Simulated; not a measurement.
# Bands by layer and vacuum level of the (110) face of bcc K (4-atom slab), part 2 of 2

Aim: the bands that angle-resolved photoemission would see on the (110) face of bcc K (4-atom slab), and the vacuum level.

DFT, PBEsol, plane-wave PAW, default files, scalar-relativistic.

So far: The starting structure; Relaxation; Layer-resolved bands, DOS and potential.

### 3. Layer-resolved bands, DOS and potential (continued)

Simulated valence spectra by photon energy, shown to 13 eV, since a deeper line would dwarf them at some energies; the 100 % can be that line's tail at the edge; this run's widths, added to any smearing of the DOS itself: Gaussian 0.35 eV, Lorentzian 0.2 eV plus 0.05 an eV of depth. The intensity by binding energy, zero at the Fermi level; values in % of the maximum within 13 eV:

| binding energy (eV) | 21.2 eV | 40.8 eV | 600 eV | 1486.7 eV | 8047.8 eV |
| --- | --- | --- | --- | --- | --- |
| -1.0 | 2.65 | 4.37 | 3.31 | 3.90 | 3.81 |
| -0.5 | 7.60 | 7.69 | 4.78 | 6.46 | 8.76 |
| 0.0 | 64.3 | 43.9 | 19.9 | 34.1 | 64.6 |
| 0.5 | 98.3 | 67.0 | 28.9 | 50.8 | 98.5 |
| 1.0 | 81.0 | 55.9 | 24.6 | 42.8 | 82.1 |
| 1.5 | 54.2 | 37.8 | 17.9 | 30.2 | 56.2 |
| 2.0 | 23.2 | 17.9 | 10.0 | 15.4 | 25.5 |
| 2.5 | 5.06 | 7.36 | 5.54 | 6.69 | 7.04 |
| 3.0 | 1.98 | 5.86 | 5.06 | 5.50 | 4.05 |
| 3.5 | 1.15 | 5.73 | 5.22 | 5.47 | 3.39 |
| 4.0 | 0.765 | 5.93 | 5.56 | 5.72 | 3.20 |
| 4.5 | 0.550 | 6.30 | 5.99 | 6.10 | 3.20 |
| 5.0 | 0.417 | 6.78 | 6.52 | 6.60 | 3.32 |
| 5.5 | 0.327 | 7.39 | 7.14 | 7.20 | 3.53 |
| 6.0 | 0.264 | 8.11 | 7.88 | 7.92 | 3.81 |
| 6.5 | 0.218 | 8.97 | 8.75 | 8.78 | 4.16 |
| 7.0 | 0.183 | 10.00 | 9.77 | 9.80 | 4.60 |
| 7.5 | 0.156 | 11.2 | 11.0 | 11.0 | 5.13 |
| 8.0 | 0.134 | 12.7 | 12.5 | 12.5 | 5.78 |
| 8.5 | 0.117 | 14.5 | 14.3 | 14.3 | 6.58 |
| 9.0 | 0.103 | 16.8 | 16.5 | 16.5 | 7.58 |
| 9.5 | 0.0909 | 19.6 | 19.3 | 19.3 | 8.84 |
| 10.0 | 0.0811 | 23.2 | 22.9 | 22.8 | 10.5 |
| 10.5 | 0.0729 | 27.8 | 27.5 | 27.5 | 12.6 |
| 11.0 | 0.0658 | 34.1 | 33.8 | 33.7 | 15.4 |
| 11.5 | - | 42.8 | 42.4 | 42.4 | 19.3 |
| 12.0 | - | 55.2 | 54.8 | 54.8 | 25.0 |
| 12.5 | - | 73.8 | 73.6 | 73.6 | 33.5 |

Maxima picked by a test of local sharpness, so broad peaks and shoulders can be missing; peaks within 0.45 eV of a curve's cut are left out. Valence peaks, by row:

| photon energy (eV) | binding energy (eV) | height (% of the maximum within 13 eV) | main shell | its share (%) |
| --- | --- | --- | --- | --- |
| 21.2 | 0.35 | 100 | K 4s | 98.04 |
| 40.8 | 15.65 | 2673 | K 3p | 99.97 |
| 40.8 | 0.4 | 67.68 | K 4s | 94.06 |
| 600 | 15.6 | 2609 | K 3p | 99.99 |
| 600 | 0.35 | 29.34 | K 4s | 87.42 |
| 1487 | 15.6 | 2603 | K 3p | 99.98 |
| 1487 | 0.35 | 51.52 | K 4s | 92.85 |
| 8048 | 15.6 | 1183 | K 3p | 99.9 |
| 8048 | 0.35 | 100 | K 4s | 98.32 |

From the Fermi level. Planar mean, electrostatic potential against z:

z (Å), planar mean, electrostatic potential (eV) and a bar from the least value:
```
      0.0       2.42 ##############################
      0.5       2.42 ##############################
      1.0       2.42 ##############################
      1.5       2.41 ##############################
      2.0       2.41 ##############################
      2.5       2.40 ##############################
      3.0       2.37 ##############################
      3.5       2.30 ##############################
      4.0       2.16 #############################
      4.5       1.88 ############################
      5.0       1.34 ##########################
      5.5       0.24 #####################
      6.0      -2.87 ########
      6.5      -4.86 
      7.0      -2.66 #########
      7.5       0.61 #######################
      8.0       1.71 ###########################
      8.5       1.85 ############################
      9.0       1.16 #########################
      9.5      -1.14 ###############
     10.0      -4.40 ##
     10.5      -3.89 ####
     11.0      -0.34 ###################
     11.5       1.40 ##########################
     12.0       1.88 ############################
     12.5       1.55 ##########################
     13.0       0.10 ####################
     13.5      -3.41 ######
     14.0      -4.65 #
     14.5      -1.78 #############
     15.0       0.95 ########################
     15.5       1.79 ###########################
     16.0       1.79 ###########################
     16.5       0.91 ########################
     17.0      -1.99 ############
     17.5      -4.77 
     18.0      -3.47 ######
     18.5      -0.13 ###################
     19.0       1.21 #########################
     19.5       1.81 ############################
     20.0       2.13 #############################
     20.5       2.28 #############################
     21.0       2.36 ##############################
     21.5       2.39 ##############################
     22.0       2.41 ##############################
     22.5       2.41 ##############################
     23.0       2.42 ##############################
     23.5       2.42 ##############################
```

Sums over each group's atoms; left-over states aren't shared out by site. Site centres, by row:

| group | element | shell | occupied states | centre of occupied part (eV) | centre up to the window's top (eV) |
| --- | --- | --- | --- | --- | --- |
| layer 1 | K | 4s | 0.9681 | -0.9041 | 0.01867 |
| layer 1 | K | 3p | 5.991 | -15.72 | -15.72 |
| layer 2 | K | 4s | 0.9682 | -1.037 | -0.127 |
| layer 2 | K | 3p | 5.988 | -15.5 | -15.5 |
| layer 3 | K | 4s | 0.9682 | -1.037 | -0.127 |
| layer 3 | K | 3p | 5.988 | -15.5 | -15.5 |
| other layers | K | 4s | 0.9681 | -0.9041 | 0.01867 |
| other layers | K | 3p | 5.991 | -15.72 | -15.72 |

The broadened DOS, unweighted empty DOS by E, zero at the Fermi level; read off at these points:

| E (eV) | broadened DOS, unweighted empty DOS (states/eV/cell) |
| --- | --- |
| -0.93 | 4.1e-5 |
| -0.72 | 0.00154 |
| -0.53 | 0.0271 |
| -0.33 | 0.226 |
| -0.12 | 0.944 |
| -0.03 | 1.53 |
| 0.07 | 2.17 |
| 0.17 | 2.76 |
| 0.38 | 3.59 |
| 0.57 | 4.16 |
| 0.78 | 4.75 |
| 0.97 | 5.29 |
| 1.18 | 5.81 |
| 1.38 | 6.31 |
| 1.57 | 6.62 |
| 1.77 | 6.73 |
| 1.98 | 6.89 |
| 2.08 | 6.94 |
| 2.27 | 6.83 |
| 2.48 | 6.75 |
| 2.67 | 7.36 |
| 2.88 | 8.64 |
| 3.08 | 9.68 |

Recipe: projected DOS times atomic cross section and asymmetry factor (unpolarised light, 60° from the beam), occupied states only, Fermi edge at 300 K, a Lorentzian width of 0.2 eV growing by 0.05 eV per eV of binding energy, and a resolution of 0.35 eV. Each atom is damped by exp[−depth/(λ cos θ)], θ = 30° from the normal, λ from the universal curve. Curves are cut 10 eV under the photon energy, above any shell that the free atom's threshold puts out of reach, or at the lower edge of the window: 11.2 eV at 21.2 eV, 17.8 eV at 40.8 eV, 17.8 eV at 600 eV, 17.8 eV at 1486.7 eV and 17.8 eV at 8047.8 eV. A star in tables and legends marks shells that hold the states left over by the projection (0.5 % of the filled ones), a stand-in for orbitals that the files don't project on. Matrix elements of the solid and inelastic losses aren't modelled, nor non-dipole terms, which matter above 3 keV.

Share of each shell in the spectrum's area (%), by photon energy:

| shell | 21.2 eV | 40.8 eV | 600 eV | 1486.7 eV | 8047.8 eV |
| --- | --- | --- | --- | --- | --- |
| K 4s | 98.6 | 2.3 | 1.0 | 1.8 | 7.8 |
| K 3p | 0.0 | 97.6 | 99.0 | 98.1 | 92.2 |

Regions along c: top from 15.7 to 21.6 Å, middle from 10.2 to 13.9 Å. The middle region lies between layers and holds no atom.

States with weight above 0.08 nearest the zero at (½,0) of the zone, within the window kept, -2.1 to 3.3 eV (levels that the program groups as degenerate share a row):

| E (eV) | weight, total | weight, top | weight, middle |
| --- | --- | --- | --- |
| 0.58 | 1.00 | 0.15 | 0.39 |
| 0.77 | 1.00 | 0.14 | 0.40 |
| 0.95 | 1.00 | 0.34 | 0.07 |
| 0.96 | 1.00 | 0.29 | 0.06 |
| 1.32 | 1.00 | 0.21 | 0.46 |
| 1.42 | 1.00 | 0.34 | 0.23 |
| 1.66 | 1.00 | 0.16 | 0.33 |
| 2.00 | 1.00 | 0.42 | 0.03 |
| 2.07 | 1.00 | 0.40 | 0.06 |
| 3.07 | 1.00 | 0.33 | 0.15 |

States with weight above 0.08 nearest the zero at Γ of the zone, within the window kept, -2.1 to 3.3 eV (levels that the program groups as degenerate share a row):

| E (eV) | weight, total | weight, top | weight, middle |
| --- | --- | --- | --- |
| -2.07 | 1.00 | 0.15 | 0.38 |
| -1.69 | 1.00 | 0.34 | 0.05 |
| -1.07 | 1.00 | 0.32 | 0.31 |
| -0.28 | 1.00 | 0.25 | 0.17 |
| 0.63 | 1.00 | 0.31 | 0.16 |
| 1.30 | 1.00 | 0.33 | 0.16 |
| 1.84 | 1.00 | 0.19 | 0.11 |
| 2.84 | 1.00 | 0.18 | 0.08 |
| 2.93 | 1.00 | 0.24 | 0.22 |
| 3.23 | 1.00 | 0.19 | 0.32 |

States with weight above 0.08 nearest the zero at (0,½) of the zone, within the window kept, -2.1 to 3.3 eV (levels that the program groups as degenerate share a row):

| E (eV) | weight, total | weight, top | weight, middle |
| --- | --- | --- | --- |
| 0.07 | 2.00 | 0.29 | 0.80 |
| 0.38 | 2.00 | 0.63 | 0.11 |
| 0.94 | 2.00 | 0.61 | 0.68 |
| 1.61 | 2.00 | 0.66 | 0.23 |
| 2.09 | 2.00 | 0.60 | 0.31 |
| 2.89 | 2.00 | 0.36 | 0.70 |
| 3.18 | 2.00 | 0.72 | 0.15 |

States with weight above 0.08 nearest the zero at (½,½) of the zone, within the window kept, -2.1 to 3.3 eV (levels that the program groups as degenerate share a row):

| E (eV) | weight, total | weight, top | weight, middle |
| --- | --- | --- | --- |
| 0.07 | 2.00 | 0.29 | 0.80 |
| 0.38 | 2.00 | 0.63 | 0.11 |
| 0.94 | 2.00 | 0.61 | 0.68 |
| 1.61 | 2.00 | 0.66 | 0.23 |
| 2.09 | 2.00 | 0.60 | 0.31 |
| 2.89 | 2.00 | 0.36 | 0.70 |
| 3.18 | 2.00 | 0.72 | 0.15 |

The largest force component on a free atom is 0.014 eV/Å, so the atoms are at rest for these settings too. At the Fermi level the DOS is 3.33 states/eV a cell, and on the broadened curves K 4s holds 90 % of the total there.

### 4. Other settings: hamiltonian.dispersion = "d3bj"

This step: DFT, PBEsol, plane-wave PAW, default files, scalar-relativistic; changed: hamiltonian.dispersion = "d3bj".

Some settings are changed to see whether the read-outs move.

Contents of input.yaml:

```yaml
crystal:
  lattice:
    - [4.5249827348, 0.0, 0.0]
    - [-6.033310313, 4.2661946354, 0.0]
    - [0.0, 0.0, 24.0838987951]
  atoms:
    - { symbol: K, position: [1.0, 1.0, 0.730110143] }
    - { symbol: K, position: [1.0, 0.5, 0.576703381] }
    - { symbol: K, position: [1.0, 1.0, 0.423296619] }
    - { symbol: K, position: [1.0, 0.5, 0.269889857] }
kpoints:
  mp_grid: { grid: [14, 14, 1] }
scf:
  occupations: { method: fermi_dirac, width: 0.05 }
  n_extra_bands: 16
hamiltonian:
  xc: pbesol
  pseudopotentials: { kind: paw }
  dispersion: d3bj
output:
  forces: true
  write_potential: true
  volumetric_format: []
  dos:
    projected: true
    de: 0.05
    e_range: [-30, 12]
    method: { smearing: { sigma: 0.15, scheme: gaussian } }
```

On the command line:

```bash
$ dft run input.yaml --threads 4 --pin off --max-ram 10240MiB --backend cpu --events-out ev --progress --plain --runs-dir out
```

Numbers of over 12 decimals in the logs are rounded to 6 here.

What it wrote:

```text
[...]
Crystal: 4 atoms, lattice volume = 464.927 Å³
Basis set: ecut = 420 eV, 9121 PW (Γ), exchange–correlation on 64×100×324 points (8 copies of the dense FFT grid, shifted against one another)
Bands: 34, of which v1, the nominal top of the filled ones, is band 18 counted from 1 (17 counted from 0)
Symmetry: 8 space group operations
[...]
k-points: 57 of 196
[...]
SCF iter   1: F=—  HF=-6064.251201 eV  |F-HF|=—  |Δ(HF+E_count)|=         —  Δρ=1.17e-3  dr2=1.62e-1  ethr=1.77e-3  ⟨swp⟩=8.1  Hψ=11192  notcnv=0  defer=132
[...]
SCF iter   7: F=-6064.240316 eV  HF=-6064.240316 eV  |F-HF|=5.28e-9  |Δ(HF+E_count)|=   3.48e-8  Δρ=1.25e-6  dr2=1.78e-8  ethr=2.78e-10  ⟨swp⟩=19.5  Hψ=15121  notcnv=0
SCF 1 converged in 7 iterations: F = -6064.240316 eV  dr2 = 1.78e-8
[...]
SCF converged after 7 iterations
Free energy (F): -6064.240316 eV
[...]
Internal energy: -6064.213238 eV  (E = F + TS)
E sigma→0 (E₀):  -6064.226777 eV
Entropy (-TS):   -0.027078 eV (-6.769 meV/atom)
Fermi energy:    0.266778 eV
[...]
--- Forces (eV/Å), atoms counted from 1 ---
  atom   1  K     -0.00000000     0.00000000    -0.03547321
  atom   2  K      0.00000000    -0.00000000     0.00144826
  atom   3  K     -0.00000000     0.00000000    -0.00144826
  atom   4  K      0.00000000    -0.00000000     0.03547321
  max |Σ_I F_I| component: 0.00e0 eV/Å
--- Band table (eV; the first three rows and the last of 57) ---
  k-point 0: bands = [... 14 lower, -15.2059, -15.2059, -1.8013, -1.4275, -0.8034, -0.0131, 0.8937, 1.5635, ... 12 higher]
  k-point 1: bands = [... 14 lower, -15.2074, -15.2072, -1.7528, -1.3799, -0.7570, 0.0322, 0.9236, 1.6007, ... 12 higher]
  k-point 2: bands = [... 14 lower, -15.2106, -15.2090, -1.6085, -1.2386, -0.6194, 0.1661, 1.0128, 1.7095, ... 12 higher]
  k-point 56: bands = [... 14 lower, -15.2392, -15.2145, 0.8487, 1.0342, 1.2153, 1.2273, 1.5870, 1.6900, ... 12 higher]
```

It took 9.9 s on 4 threads of Intel Xeon Platinum 8488C (Sapphire Rapids), shared host; peak memory 1.3 GiB; 38 s of CPU time.

This step gave:

```yaml
free_energy: -6064.2403 eV
energy_at_zero_smearing: -6064.2268 eV
```

Maxima picked by a test of local sharpness, so broad peaks and shoulders can be missing; peaks within 0.45 eV of a curve's cut are left out. Valence peaks, by row:

| photon energy (eV) | binding energy (eV) | height (% of the maximum within 13 eV) | main shell | its share (%) |
| --- | --- | --- | --- | --- |
| 21.2 | 0.25 | 100 | K 4s | 97.53 |
| 40.8 | 15.65 | 6104 | K 3p | 99.98 |
| 40.8 | 0.25 | 100 | K 4s | 95.86 |
| 1487 | 15.6 | 7483 | K 3p | 99.98 |
| 1487 | 0.25 | 100 | K 4s | 95.61 |
| 5415 | 15.6 | 2548 | K 3p | 99.94 |
| 5415 | 0.25 | 100 | K 4s | 98.5 |
| 9252 | 15.6 | 1577 | K 3p | 99.9 |
| 9252 | 0.25 | 100 | K 4s | 99.07 |

Spectra as before, but with a recipe of its own (widths, and in some runs the light), which changes peak heights and what is resolved: Gaussian 0.3 eV, Lorentzian 0.05 eV plus 0.03 times the binding energy, unpolarised light, analyser at 54.7°, emission 45° from the normal, Fermi edge at 300 K; some photon energies differ too.

The work function move by 0.00 eV at most against the base run, as it must, since a dispersion term adds to energy and forces alone.

### 5. Summary of results

```json
{"work function": "2.42 eV"}
```

What this shows: The Fermi level of the (110) face of bcc K (4-atom slab) lies 2.42 eV below the vacuum. At 21.2 eV the valence spectrum has its highest listed peak within 10.8 eV at 0.3 eV (K 4s). At 1486.7 eV the valence spectrum has its highest listed peak within 13 eV at 0.3 eV (K 4s), and the deeper K 3p line at 15.6 eV is higher still (without the spin–orbit splitting that a measurement shows). The shell named is the one with most of the intensity, cross sections included, not always the one with most states there. Small or evenly spaced maxima in the DOS and spectra can be ripples of the k-mesh or the slab's few quantum-well levels. The slab's own atoms span 11.1 Å, so bulk bands appear as a few quantum-well levels, and states of the two faces can mix.

[Logs are printed without paths, hosts, clocks, repeated set-up lines and the standing remarks that a program may print on its own settings, such as how far it seeks lower states.]

[Hosts, paths, dates, database ids (printed as entryN), source tags and the programs' standing remarks are cut or masked in the printed files.]

[Maps of the electrostatic potential energy from the program leave out the sawtooth potential of an applied field or a dipole correction, so their vacuum need not be flat; work functions include it.]
